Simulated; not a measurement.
Consider RbBrF4 (layers cut from the bulk crystal).

The cell holds 12 atoms: 8 F, 2 Rb and 2 Br. Cell: a = 7.157 Å, b = 7.157 Å, c = 28.500 Å, α = 90.0°, β = 90.0°, γ = 90.0°. It derives from RbBrF4. Vacuum lies along c.

```xyz
12
Lattice="7.1572 0.0000 0.0000 0.0000 7.1572 0.0000 0.0000 0.0000 28.5000" Properties=species:S:1:pos:R:3
F     6.9905    1.7486   12.9348
F     5.4086    5.3272   12.9348
F     1.8300    3.7453   12.9348
F     3.4119    0.1667   12.9348
Rb    0.8317    6.3255   14.2500
Rb    4.4103    2.7469   14.2500
Br    0.8317    2.7469   14.2500
Br    4.4103    6.3255   14.2500
F     1.8300    3.7453   15.5652
F     3.4119    0.1667   15.5652
F     5.4086    5.3272   15.5652
F     6.9905    1.7486   15.5652
```

The structure was relaxed with PBE-D3(BJ). The runs that relaxed it are not among those shown. PAW set soft_2, made with PBE.

Gaps computed with an electronic-structure code without a self-energy: PBE 3.55 eV, PBE+SOC 3.54 eV and HSE06 5.35 eV.

Question: What gap should G0W0 on PBE give (2×2×1 mesh, 1000 empty bands, screening to 45 eV, default PAW files)?

About 8.70 eV: on its mesh the run moves the gap from 3.55 eV by +5.15 eV. Among the scalar-relativistic levels given, HSE06 is nearest (−3.35 eV). Bands and cutoff are finite, so the gap is not at the basis limit. The miss can reach some tenths of an eV and take either sign; the mesh is an error of its own. The mesh in the plane is coarse for a sheet; gap and any exciton binding can still move on denser ones. The many-body steps are scalar-relativistic: spin-orbit coupling is not in them.

Wall times in the study that this comes from, which may hold more runs than are used here (RbBrF4, 12 atoms, k-mesh 2×2×1, cutoff 420 eV), all on 4 threads of Arm Neoverse V1, shared host:

| run | level | empty bands | screening cutoff | frequencies | wall time |
| --- | --- | --- | --- | --- | --- |
| SCF and bands | PBE | – | – | – | 26 s |
| G0W0 | PBE | 1000 | 45 eV | contour deformation | 8.8 min |
| SCF and bands | HSE06 | – | – | – | 8.1 min |
| SCF and bands | PBE, spin-orbit | – | – | – | 91 s |

[Paths, hosts, dates, memory and timing lines, banners, echoed tables and standing remarks are left out of the program output.]

[Logs are printed without paths, hosts, clocks, repeated set-up lines and the standing remarks that a program may print on its own settings, such as how far it seeks lower states.]

[Runs of the session that timed out or met a known fault of the program may be left out.]

[Cells called generated may have been cut or substituted from an entry of the Crystallography Open Database or the Materials Project.]

[Hosts, paths, dates, database ids (printed as entryN), source tags and the programs' standing remarks are cut or masked in the printed files.]
